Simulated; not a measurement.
# AlNi: parallel and opposed starts

A self-consistent run ends on one state, which hangs on the start. Several orders of AlNi are therefore started and their energies compared.

Main program and level: unnamed code; PBE; plane-wave spin-polarised DFT, collinear, default PAW files, self-consistent single point.

This is a report of a sequence of runs, with most program output left out.

The database entry behind the starting cell differs from later determinations by our own check (about 0.2 % short), so it need not match the best structure at ambient conditions.

### Step 1. Starting point

It takes space group Pm-3m (No. 221, cubic). The conventional cell has a = 2.881 Å, b = 2.881 Å, c = 2.881 Å, α = 90.00°, β = 90.00°, γ = 90.00°. Al has 8 Ni at 2.50 Å nearest. Nearest to Ni lie 8 Al at 2.50 Å. Farther neighbours are not listed.

### Step 2. Run 1 (ferro +)

A self-consistent run from these starting moments shows which magnetic state they lead to.

All moments start parallel, the simplest order.

Contents of input.yaml:

```yaml
crystal:
  lattice:
    - [2.881, 0.0, 0.0]
    - [0.0, 2.881, 0.0]
    - [0.0, 0.0, 2.881]
  atoms:
    - { symbol: Al, position: [0.0, 0.0, 0.0] }
    - { symbol: Ni, position: [0.5, 0.5, 0.5], spin: 1.0 }
magnetization:
  spin_polarized: true
kpoints:
  mp_grid: { grid: [16, 16, 16] }
hamiltonian:
  xc: pbe
scf:
  occupations: { method: fermi_dirac, width: 0.15 }
checkpoint:
  write: ground.run
  compress: false
  write_wavefunctions: false
  write_every: 100000
```

Command:

```bash
dft run input.yaml --threads 2 --pin off --max-ram 5120MiB --backend cpu --events-out ev --progress --plain --runs-dir out
```

Elapsed: 3.6 s, on 2 threads of Arm Neoverse V2, shared host; peak memory 0.36 GiB; 6.9 s of CPU time.

The site moment vanishes on all atoms.

The run ends non-magnetic by the rule used here (no moment over 0.15 μB; the largest is 0.000).

### Step 3. Run 2 (antiferro q=(1/2,1/2,1/2) +−)

Wavevectors q are in fractions of the reciprocal vectors of the first cell as typed.

Now an order with opposed moments, at the same cutoff and smearing.

The cell is doubled to 4 atoms to hold this order.

input.yaml, the sections that differ from step 2:

```yaml
crystal:
  lattice:
    - [5.762, 0.0, 0.0]
    - [2.881, 2.881, 0.0]
    - [2.881, 0.0, 2.881]
  atoms:
    - { symbol: Al, position: [0.0, 0.0, 0.0] }
    - { symbol: Al, position: [0.5, 0.0, 0.0] }
    - { symbol: Ni, position: [0.75, 0.5, 0.5], spin: 1.0 }
    - { symbol: Ni, position: [0.25, 0.5, 0.5], spin: -1.0 }
kpoints:
  mp_grid: { grid: [8, 16, 16] }
# magnetization, hamiltonian, scf, checkpoint: as in step 2
```

Run time: 9.4 s. Hardware: 2 threads; peak memory 0.51 GiB.

The site moment vanishes on all atoms.

The run ends non-magnetic by the rule used here (no moment over 0.15 μB; the largest is 0.000).

### Step 4. Order 3, typed as antiferro q=(0,0,1/2) +−

This order needs a doubled cell of 4 atoms.

This run holds the same structure in another cell (a 5.762 → 2.881 Å, b 4.074 → 2.881 Å, c 4.074 → 5.762 Å, α 60.0 → 90.0°, β 45.0 → 90.0°, γ 45.0 → 90.0°).

input.yaml, the sections that differ from step 3:

```yaml
crystal:
  lattice:
    - [2.881, 0.0, 0.0]
    - [0.0, 2.881, 0.0]
    - [0.0, 0.0, 5.762]
  atoms:
    - { symbol: Al, position: [0.0, 0.0, 0.0] }
    - { symbol: Al, position: [0.0, 0.0, 0.5] }
    - { symbol: Ni, position: [0.5, 0.5, 0.25], spin: 1.0 }
    - { symbol: Ni, position: [0.5, 0.5, 0.75], spin: -1.0 }
kpoints:
  mp_grid: { grid: [16, 16, 8] }
# magnetization, hamiltonian, scf, checkpoint: as in step 3
```

Wall time 23 s (2 threads); peak memory 0.78 GiB; 45 s of CPU time.

The site moment vanishes on all atoms.

The run ends non-magnetic by the rule used here (no moment over 0.15 μB; the largest is 0.000).

### Step 5. Run 4 (antiferro q=(0,1/2,1/2) +−)

This order needs a doubled cell of 4 atoms.

This run holds the same structure in another cell (b 2.881 → 5.762 Å, c 5.762 → 4.074 Å, α 90.0 → 45.0°).

input.yaml, the sections that differ from step 4:

```yaml
crystal:
  lattice:
    - [2.881, 0.0, 0.0]
    - [0.0, 5.762, 0.0]
    - [0.0, 2.881, 2.881]
  atoms:
    - { symbol: Al, position: [0.0, 0.0, 0.0] }
    - { symbol: Al, position: [0.0, 0.5, 0.0] }
    - { symbol: Ni, position: [0.5, 0.0, 0.5], spin: 1.0 }
    - { symbol: Ni, position: [0.5, 0.5, 0.5], spin: -1.0 }
kpoints:
  mp_grid: { grid: [16, 8, 16] }
# magnetization, hamiltonian, scf, checkpoint: as in step 4
```

Wall time 23 s (2 threads); peak memory 0.78 GiB; 44 s of CPU time.

The run ends non-magnetic by the rule used here (no moment over 0.15 μB; the largest is 0.000).

### Step 6. Outcome

```json
{
 "lowest state found": "non-magnetic",
 "starts that kept a moment": "0 of 4"
}
```

In words: None of the 4 starts keeps a moment, so these runs find no magnetism at this level; orders in larger cells may still exist. The runs' energies spread over 0.034 meV an atom.

**Limits.** Only free energies at a smearing of 0.15 eV are compared; with states at the Fermi level the differences shift at zero width. Only the starts of this study were tried; further patterns, canted and longer-period orders are not in the ranking. The cell is a database entry; whether it is the phase that this substance takes at low temperature was not checked, so the results belong to this structure alone.

[Logs and program files are shortened in this print: banners, set-up blocks, solver, clock and traceback lines can be left out without a mark of their own.]

[Logs are printed without paths, hosts, clocks, repeated set-up lines and the standing remarks that a program may print on its own settings, such as how far it seeks lower states.]

[Hosts, paths, dates, database ids (printed as entryN), source tags and the programs' standing remarks are cut or masked in the printed files.]

[Where a cell is said to come from a database of computed structures, the database is the Materials Project.]
